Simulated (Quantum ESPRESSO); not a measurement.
# KClO2: valence-band photoemission, part 4 of 16

Wanted: projected DOS of KClO2, weighted into photoemission and X-ray emission spectra, at several levels of theory.

Quantum ESPRESSO 7.5; DFT, PBEsol, plane waves, ultrasoft GBRV pseudopotentials, scalar-relativistic (the session's first sound run).

So far. Step 2 (The base run: self-consistent run): At this level the gap is 2.19 eV on the k-mesh of the self-consistent run, which can miss the band edges.

**4. Projected DOS and spectra (continued)**

The intensity has structure finer than the step of the table below, so its rows give means over 1 eV, whole bins alone (the curve runs from -25.2 to 1.44 eV). Peaks (eV: height): Cl K-beta -19.9: 24.4, -7.0: 99.6, -0.6: 37.0; Cl K-beta, E along x -19.9: 72.6, -7.9: 53.9; Cl K-beta, E along y -23.4: 17.2, -13.6: 23.4, -7.1: 91.8; Cl K-beta, E along z -6.9: 176, -0.6: 110; Cl L2,3 -23.4: 97.1, -13.5: 57.6.

Shapes are the site's partial DOS without matrix elements, which overweights lines from ligand s bands. The intensity by emission energy less the core level's binding energy, zero at the valence-band maximum; means over each step; 7 of 9 lines; values in % of the unpolarised maximum:

```
emission energy less the core level's binding energy (eV)  Cl K-beta  Cl K-beta, E along x  Cl K-beta, E along y  Cl K-beta, E along z  Cl L2,3     O K  O K, E along x
                                                      -24       2.12                 0.565                  5.68                 0.125     8.87   0.864            1.78
                                                      -23       3.89                 0.969                  10.6                 0.143     36.5    2.93            6.07
                                                      -22       1.24                  2.08                  1.49                 0.155    0.471  0.0951           0.175
                                                      -21       2.98                  8.17                 0.594                 0.176    0.140  0.0787           0.122
                                                      -20       17.3                  51.2                 0.527                 0.205   0.0967    1.33            2.06
                                                      -19       5.18                  14.9                 0.422                 0.235   0.0588   0.143           0.212
                                                      -18       1.17                  2.79                 0.447                 0.277   0.0566  0.0461          0.0586
                                                      -17      0.713                  1.22                 0.584                 0.332   0.0715  0.0459          0.0555
                                                      -16      0.698                 0.759                 0.927                 0.408    0.122  0.0577          0.0705
                                                      -15       1.12                 0.599                  2.23                 0.522    0.359   0.102           0.134
                                                      -14       4.97                 0.678                  13.5                 0.770     20.1    1.70            2.63
                                                      -13       6.43                 0.904                  16.9                  1.53     26.2    2.64            3.69
                                                      -12       2.38                 0.813                  4.96                  1.38     1.89   0.301           0.346
                                                      -11       1.82                  1.12                  2.48                  1.85    0.153   0.178           0.224
                                                      -10       3.03                  2.23                  3.68                  3.18   0.0755   0.289           0.390
                                                       -9       9.24                  8.56                  11.9                  7.19   0.0606    1.04            1.63
                                                       -8       46.6                  44.4                  61.3                  33.9    0.635    18.4            31.7
                                                       -7       86.5                  34.3                  78.0                   147     2.07    27.9            37.6
                                                       -6       24.4                  6.55                  16.7                  49.9    0.105    3.11            2.32
                                                       -5       5.34                  2.05                  4.74                  9.22   0.0502    1.27           0.912
                                                       -4       4.81                  2.01                  7.52                  4.89     1.55    19.6            8.74
                                                       -3       6.01                  4.06                  9.10                  4.86     2.83    78.2            55.4
                                                       -2       4.51                  1.65                  2.14                  9.73    0.132    6.58            7.85
                                                       -1       22.1                 0.497                 0.947                  64.7   0.0281    14.5           0.644
                                                        0       17.8                 0.301                 0.604                  52.5   0.0156    9.45           0.277
```

Shapes are the site's partial DOS without matrix elements, which overweights lines from ligand s bands. Emission peaks, by row:

```
                line  energy (eV)  height (%)
           Cl K-beta       -23.34       6.082
           Cl K-beta       -19.89       24.47
           Cl K-beta       -13.49       8.486
           Cl K-beta       -6.985         100
           Cl K-beta       -3.385       7.154
           Cl K-beta      -0.5853        37.1
Cl K-beta, E along x       -19.89       72.68
Cl K-beta, E along x       -7.835       53.94
Cl K-beta, E along x       -2.785        4.98
Cl K-beta, E along y       -23.34       17.32
Cl K-beta, E along y       -13.54        23.6
Cl K-beta, E along y       -7.085       91.91
Cl K-beta, E along y       -3.435       13.86
Cl K-beta, E along z       -6.885       176.1
Cl K-beta, E along z      -0.5853         110
             Cl L2,3       -23.34         100
             Cl L2,3       -13.49       58.33
             Cl L2,3       -12.74       19.01
             Cl L2,3       -3.435       6.712
                 O K       -23.34       7.299
                 O K       -7.935       25.19
                 O K       -6.985       35.69
                 O K       -3.135         100
                 O K      -0.5853       33.33
      O K, E along x       -23.34       15.15
      O K, E along x       -13.49       6.783
      O K, E along x       -7.935       43.69
      O K, E along x       -6.985       51.88
      O K, E along x       -2.835       90.73
      O K, E along y       -23.34       6.711
      O K, E along y       -7.985       30.53
      O K, E along y       -3.435         133
      O K, E along y       -2.835       82.28
      O K, E along z       -6.735       40.76
      O K, E along z       -3.135       175.8
      O K, E along z      -0.5853       98.79
```

The spectra weight each projected shell by its atomic cross section (Dirac–Hartree–Slater) and angular factor, for linear light with the analyser at 0° from the polarisation. Broadening, on top of any smearing of the DOS itself: a Gaussian of 0.3 eV and a Lorentzian of 0.1 eV plus 0 times the binding energy (full widths). Curves are cut 10 eV under the photon energy, above any shell that the free atom's threshold puts out of reach, or at the lower edge of the window: 11.2 eV at 21.2 eV, 25.2 eV at 150 eV, 25.2 eV at 1486.7 eV and 25.2 eV at 8047.8 eV. Dipole terms alone, which is rough above 3 keV; no background, satellites or final-state effects.

How the area divides among the shells (%):

```
shell  21.2 eV  150 eV  1486.7 eV  8047.8 eV
 K 3p      0.0    27.4       34.7       14.0
Cl 3s      0.0     5.3       19.5       45.6
Cl 3p     36.2    13.0       10.9        3.7
 O 2s      0.0    21.7       31.8       35.8
 O 2p     63.7    32.5        2.9        0.5
```

Cross sections used, in Mb an electron:

```
shell  21.2 eV  150 eV  1486.7 eV  8047.8 eV
 K 3p        -    0.13     8.2e-4     3.4e-6
Cl 3s        -   0.079     0.0012     2.0e-5
Cl 3p      2.7   0.088     3.8e-4     1.4e-6
 O 2s        -    0.15     9.4e-4     7.3e-6
 O 2p      2.7   0.098     6.3e-5     9.4e-8
```

Wall times in the study that this comes from, which may hold more runs than are used here (KClO2, 8 atoms, cutoff 544.2 eV), all on 4 MPI ranks of Arm Neoverse V1, shared host:

| program | run | level | k-mesh | runs | wall time |
| --- | --- | --- | --- | --- | --- |
| Quantum ESPRESSO's pw.x | SCF | PBEsol | 6×6×4 | 2 | 44 s each |
| Quantum ESPRESSO's pw.x | states at fixed density | PBEsol | 8×8×6 | 1 | 2.7 min |
| Quantum ESPRESSO's projwfc.x | projections | PBEsol | 6×6×4 | 2 | 1.5 to 2.8 s each |
| Quantum ESPRESSO's pw.x | bands at fixed density | PBEsol | – | 1 | 3 min |
| Quantum ESPRESSO's pw.x | SCF | LDA | 6×6×4 | 1 | 44 s |
| Quantum ESPRESSO's pw.x | states at fixed density | LDA | 8×8×6 | 1 | 2.8 min |
| Quantum ESPRESSO's projwfc.x | projections | LDA | 6×6×4 | 1 | 2.6 s |
| Quantum ESPRESSO's pw.x | bands at fixed density | LDA | – | 1 | 3.1 min |
| Quantum ESPRESSO's pw.x | states at fixed density | PBEsol | 4×4×2 | 1 | 30 s |
| Quantum ESPRESSO's pw.x | SCF (altered settings) | PBEsol | 6×6×4 | 2 | 49 s to 2.2 min each |
| Quantum ESPRESSO's pw.x | states at fixed density (altered settings) | PBEsol | 8×8×6 | 1 | 2.7 min |
| Quantum ESPRESSO's projwfc.x | projections (altered settings) | PBEsol | 6×6×4 | 1 | 3 s |

Each time is that of one step. Some steps read the files of earlier runs, which need not all be listed here.

(Part 4 of 16 ends here.)

[Logs are printed without paths, hosts, clocks, repeated set-up lines and the standing remarks that a program may print on its own settings, such as how far it seeks lower states.]

[Hosts, paths, dates, database ids (printed as entryN), source tags and the programs' standing remarks are cut or masked in the printed files.]

[Maps of the electrostatic potential energy from the unnamed code leave out the sawtooth potential of an applied field or a dipole correction, so their vacuum need not be flat; work functions include it.]

[Peak lists hold at most the 14 tallest peaks of each spectrum; further lines can be left out.]
